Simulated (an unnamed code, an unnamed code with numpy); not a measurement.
# InP: band edges, effective masses and transport, part 2 of 2

How do electrons and holes move in InP? Find the band edges, their curvature and the transport coefficients against doping.

unnamed code; DFT LDA, scalar-relativistic, plane waves, norm-conserving pseudopotentials.

So far, gap on the ground-state mesh (eV): step 2 (a first look on a coarse mesh) 0.483; step 3 (k-mesh 10×10×10, smearing width 0.02 eV) 0.487; step 5 (k-mesh 10×10×10, smearing width 0.01 eV, other band count) 0.487.

The database entry behind the starting cell differs from later determinations by our own check (0.1 to 0.3 % short, probably kX units), so it need not match the best structure at ambient conditions.

## Step 6: Transport from the interpolated bands

The bands are interpolated by star functions and summed on a fine mesh. With rigid bands and one relaxation time τ, the Seebeck coefficient is free of τ and the conductivities scale with it.

This step: DFT LDA, scalar-relativistic, plane waves, norm-conserving pseudopotentials (unnamed code with numpy post-processing).

Numbers from this step:

| Property | Result |
| --- | --- |
| hole density-of-states mass at 300 K | 1.27 m_e, all valleys |
| electron density-of-states mass at 300 K | 0.0677 m_e, all valleys; rough where light |
| gap used | 0.4868 eV |

Rigid bands, constant relaxation time; rows that the mesh does not resolve are left out; x, y and z agree. Transport, by row:

```
T (K)  doping (cm^-3, + holes)  mu - E_VBM (eV)  S x (uV/K)  sigma/tau x (1/(Ω m s))  kappa_e/tau x (W/(m K s))  S² sigma/tau x (W/(m K² s))  R_H, B along z (cm³/C)  Lorenz number (1e-8 V²/K²)  conductivity mass (m_e)  minority/majority carriers  mean S with tau ~ 1/DOS (uV/K)
  300                 -1.00e21            1.586         -34                  1.03e20                    7.53e14                      1.19e11                -0.00487                        2.44                    0.274                    8.20e-29                             2.8
  300                 -3.00e20            1.394       -49.4                  3.51e19                    2.72e14                      8.57e10                 -0.0176                        2.58                    0.241                    4.50e-25                            20.3
  300                 -1.00e20             1.19       -12.2                  1.55e19                    1.16e14                       2.31e9                 -0.0598                        2.51                    0.182                    3.60e-21                             9.9
  300                  1.00e17           0.1521       744.6                  5.36e15                    3.66e10                       2.97e9                    89.6                        2.28                    0.526                     1.10e-5                           665.9
  300                  1.00e18           0.0924       546.6                  5.36e16                    3.61e11                      1.60e10                    8.96                        2.25                    0.525                     1.00e-7                           474.1
  300                  3.00e18           0.0634       452.5                  1.61e17                    1.09e12                      3.30e10                    2.98                        2.25                    0.524                     1.10e-8                             380
  300                  1.00e19           0.0305       350.8                  5.41e17                    3.66e12                      6.66e10                   0.883                        2.25                    0.521                    9.60e-10                           278.1
  300                  3.00e19          -0.0028       262.2                  1.65e18                    1.11e13                      1.14e11                   0.285                        2.25                    0.512                    8.80e-11                           190.1
  300                  1.00e20          -0.0487       176.3                  5.74e18                    3.69e13                      1.78e11                  0.0776                        2.14                    0.491                    4.50e-12                           116.9
  300                  3.00e20          -0.1104       102.6                  1.84e19                    1.13e14                      1.93e11                  0.0222                        2.05                     0.46                    1.40e-13                            77.8
  300                  1.00e21          -0.2435        41.3                  5.96e19                    4.21e14                      1.02e11                 0.00586                        2.36                    0.473                    2.40e-16                            23.4
  600                 -3.00e20            1.372       -85.4                  3.50e19                    6.05e14                      2.55e11                 -0.0177                        2.89                    0.242                    1.10e-12                            54.2
  600                 -1.00e20             1.17       -42.3                  1.54e19                    2.73e14                      2.76e10                 -0.0606                        2.95                    0.183                    1.70e-10                            19.7
  600                 -3.00e19           0.8828       -49.8                  7.20e18                    1.00e14                      1.79e10                   -0.21                        2.32                    0.117                     1.40e-7                              -1
  600                  1.00e17           0.3359      -114.9                  3.58e16                    7.23e12                       4.73e8                   -43.6                        33.7                        -                        0.41                            -420
  600                  1.00e18           0.2436       554.2                  6.35e16                    4.60e12                      1.95e10                    3.64                        12.1                    0.449                       0.012                          -351.8
  600                  3.00e18           0.1871       537.5                  1.77e17                    3.34e12                      5.11e10                    2.25                        3.15                    0.478                      0.0013                           120.4
  600                  1.00e19           0.1239       443.8                  5.86e17                    6.86e12                      1.15e11                   0.715                        1.95                    0.481                     1.20e-4                           339.6
  600                  3.00e19           0.0642       351.1                  1.76e18                    1.95e13                      2.17e11                   0.237                        1.84                    0.479                     1.20e-5                           288.5
  600                  1.00e20          -0.0076       250.7                  5.95e18                    6.52e13                      3.74e11                  0.0687                        1.83                    0.474                     9.30e-7                             200
  600                  3.00e20            -0.09         163                  1.81e19                    2.04e14                      4.82e11                  0.0215                        1.87                    0.466                     6.30e-8                           125.9
  600                  1.00e21          -0.2344        82.4                  5.84e19                    7.58e14                      3.97e11                 0.00589                        2.16                    0.482                     1.20e-9                            52.1
  900                 -1.00e20            1.131       -79.3                  1.53e19                    4.77e14                      9.60e10                 -0.0621                        3.47                    0.185                     1.00e-6                            19.9
  900                 -3.00e19           0.8622       -79.1                  6.87e18                    1.52e14                      4.30e10                  -0.215                        2.45                    0.123                     1.10e-4                           -18.9
  900                 -1.00e19           0.6703      -127.5                  2.87e18                    5.63e13                      4.67e10                  -0.642                        2.18                   0.0986                      0.0039                           -89.2
  900                 -3.00e18           0.5316      -191.1                  1.04e18                    3.05e13                      3.78e10                   -1.93                        3.27                        -                       0.072                          -166.5
  900                 -1.00e18           0.4616      -198.7                  5.46e17                    3.76e13                      2.16e10                   -3.55                        7.65                        -                        0.37                          -220.7
  900                 -1.00e17            0.424      -156.7                  3.94e17                    4.83e13                       9.68e9                   -4.47                        13.6                        -                         0.9                          -253.5
  900                  1.00e17           0.4157      -139.2                  3.70e17                    5.11e13                       7.16e9                    -4.6                        15.3                        -                         0.9                          -261.2
  900                  1.00e18            0.381       -24.6                  3.01e17                    6.20e13                       1.83e8                   -4.42                        22.8                        -                        0.38                          -290.9
  900                  3.00e18           0.3254       244.3                  3.00e17                    6.40e13                      1.79e10                   -1.66                        23.7                        -                       0.095                            -327
  900                  1.00e19           0.2382       437.3                  6.29e17                    3.86e13                      1.20e11                    0.39                        6.82                    0.452                        0.01                          -245.5
  900                  3.00e19           0.1516       392.1                  1.78e18                    3.82e13                      2.74e11                   0.207                        2.39                    0.476                      0.0012                           102.3
  900                  1.00e20           0.0507       295.8                  5.90e18                    9.74e13                      5.16e11                  0.0641                        1.83                    0.478                     9.50e-5                           219.4
  900                  3.00e20          -0.0555       205.8                  1.77e19                    2.94e14                      7.49e11                  0.0207                        1.85                    0.478                     8.00e-6                           159.8
  900                  1.00e21          -0.2178       118.3                  5.70e19                    1.06e15                      7.97e11                 0.00577                        2.06                    0.495                     3.00e-7                              79
```

Mean of the diagonal. Seebeck coefficient against p-type doping:

```
p-type doping (cm^-3)  300 K (μV/K)  600 K (μV/K)  900 K (μV/K)
               1.0e17           745          -115          -139
               1.0e18           547           554         -24.6
               3.0e18           452           538           244
               1.0e19           351           444           437
               3.0e19           262           351           392
               1.0e20           176           251           296
               3.0e20           103           163           206
               1.0e21          41.3          82.4           118
```

The density of states has structure finer than the step of the table below, so its rows give means over 0.1 eV, whole bins alone (the curve runs from -1.5 to 1.98 eV). Peaks (eV: height): -1.42: 1.69, -1.08: 1.66, -0.88: 1.20, -0.84: 1.09, 1.94: 0.846.

Table of density of states by energy, zero at the valence-band maximum; means over each step:

```
energy (eV)  density of states (states/eV/cell)
       -1.4                                1.56
       -1.3                                1.55
       -1.2                                1.55
       -1.1                                1.52
       -1.0                                1.44
       -0.9                                1.11
       -0.8                               0.900
       -0.7                               0.749
       -0.6                               0.636
       -0.5                               0.548
       -0.4                               0.459
       -0.3                               0.367
       -0.2                               0.283
       -0.1                               0.200
        0.0                              0.0335
        0.1                                   0
        0.2                                   0
        0.3                                   0
        0.4                                   0
        0.5                              5.0e-4
        0.6                             0.00250
        0.7                             0.00380
        0.8                             0.00530
        0.9                             0.00750
        1.0                             0.00945
        1.1                              0.0139
        1.2                              0.0179
        1.3                              0.0397
        1.4                               0.118
        1.5                               0.183
        1.6                               0.283
        1.7                               0.490
        1.8                               0.589
        1.9                               0.702
```

The hot, lightly doped rows show conduction by both carriers. Its onset is set by the gap, which a semilocal level does not get right.

Settings: bands on 14×14×14 points, 692 star functions (5 a point), sums on 90×90×90; no shift of the gap.

The thermal density-of-states mass of electrons, 0.068 mₑ, differs from 0.039 mₑ from the curvature and the valley count: the sum on the mesh is rough for so light a band.

## Step 7: Results

```yaml
gap: 0.487 eV, direct
valence_band_maximum: Γ
conduction_band_minimum: Γ
electron_masses_m: 0.0389, 0.0389, 0.0389
hole_masses_along_100_from_the_top_branch_down_m: 0.421, 0.421, 0.0388
hole_masses_along_111_from_the_top_branch_down_m: 0.951, 0.951, 0.0352
seebeck_coefficient_at_300_k_p_type_1e19_cm_minus3_x_y_z: 351, 351, 351 µV/K
```

InP has a direct gap of 0.49 eV at this level, from Γ to Γ, with conductivity masses of 0.039 mₑ (from the curvature) for electrons and 0.53 mₑ (thermal average) for holes. The conduction valley is nearly isotropic. It turns non-parabolic quickly (2 per eV), so the mass rises with filling. The valence top is 3-fold degenerate, so holes have several branches whose masses depend on direction. Spin–orbit coupling, left out here, would split a branch off, which lowers the hole density of states and the p-type Seebeck coefficient. At 1e20 cm⁻³ and 300 K the power factor over τ is larger for holes, by a factor of 77; equal relaxation times are assumed, which favours heavy bands. At low doping and high temperature, carriers excited across this gap cut the Seebeck coefficient and raise the Lorenz number. In a two-band k·p picture mₑ/m* = 1 + E_P/E_g, which gives a Kane energy of 12 eV: the mass scales with the gap, so a level that opens the gap makes the electrons heavier. Between 1e17 and 1e18 cm⁻³ the Seebeck coefficient of holes falls by 198 µV/K, the (k/e) ln 10 = 198 µV/K a decade of a non-degenerate gas. At 300 K and 1e18 cm⁻³ the holes give a Lorenz number of 2.25e-8 V²/K², against 1.86e-8 for one parabolic band: non-parabolic or further bands raise it, and so does an edge that the interpolation resolves poorly, so the value is rough. Semilocal functionals usually give gaps that are too small, and light masses that are too light along with them. Spin–orbit coupling is left out, which can shift and split bands of the heavier elements. The cell is held at the given size, where this functional leaves a pressure of -1.3 GPa; gaps, masses and elastic constants belong to that cell.

Wall times in the study that this comes from, which may hold more runs than are used here (unnamed code, LDA, InP, 2 atoms, cutoff 952.4 eV), all on 4 threads of Intel Xeon at 2.50GHz (Skylake/Cascade Lake), shared host:

| run | k-mesh | dense mesh | wall time |
| --- | --- | --- | --- |
| SCF | 6×6×6 | – | 6.7 s |
| SCF | 10×10×10 | – | 17 s |
| SCF, dense-mesh levels and bands, from a saved state | 10×10×10 | 14×14×14 | 31 s |
| SCF and states at listed k-points, from a saved state | 10×10×10 | – | 37 s |

Each time is that of one step. Some steps read the files of earlier runs, which need not all be listed here.

[Launcher and loader lines and one remark on files are left out of these logs.]

[Logs are printed without paths, hosts, clocks, repeated set-up lines and the standing remarks that a program may print on its own settings, such as how far it seeks lower states.]

[Hosts, paths, dates, database ids (printed as entryN), source tags and the programs' standing remarks are cut or masked in the printed files.]
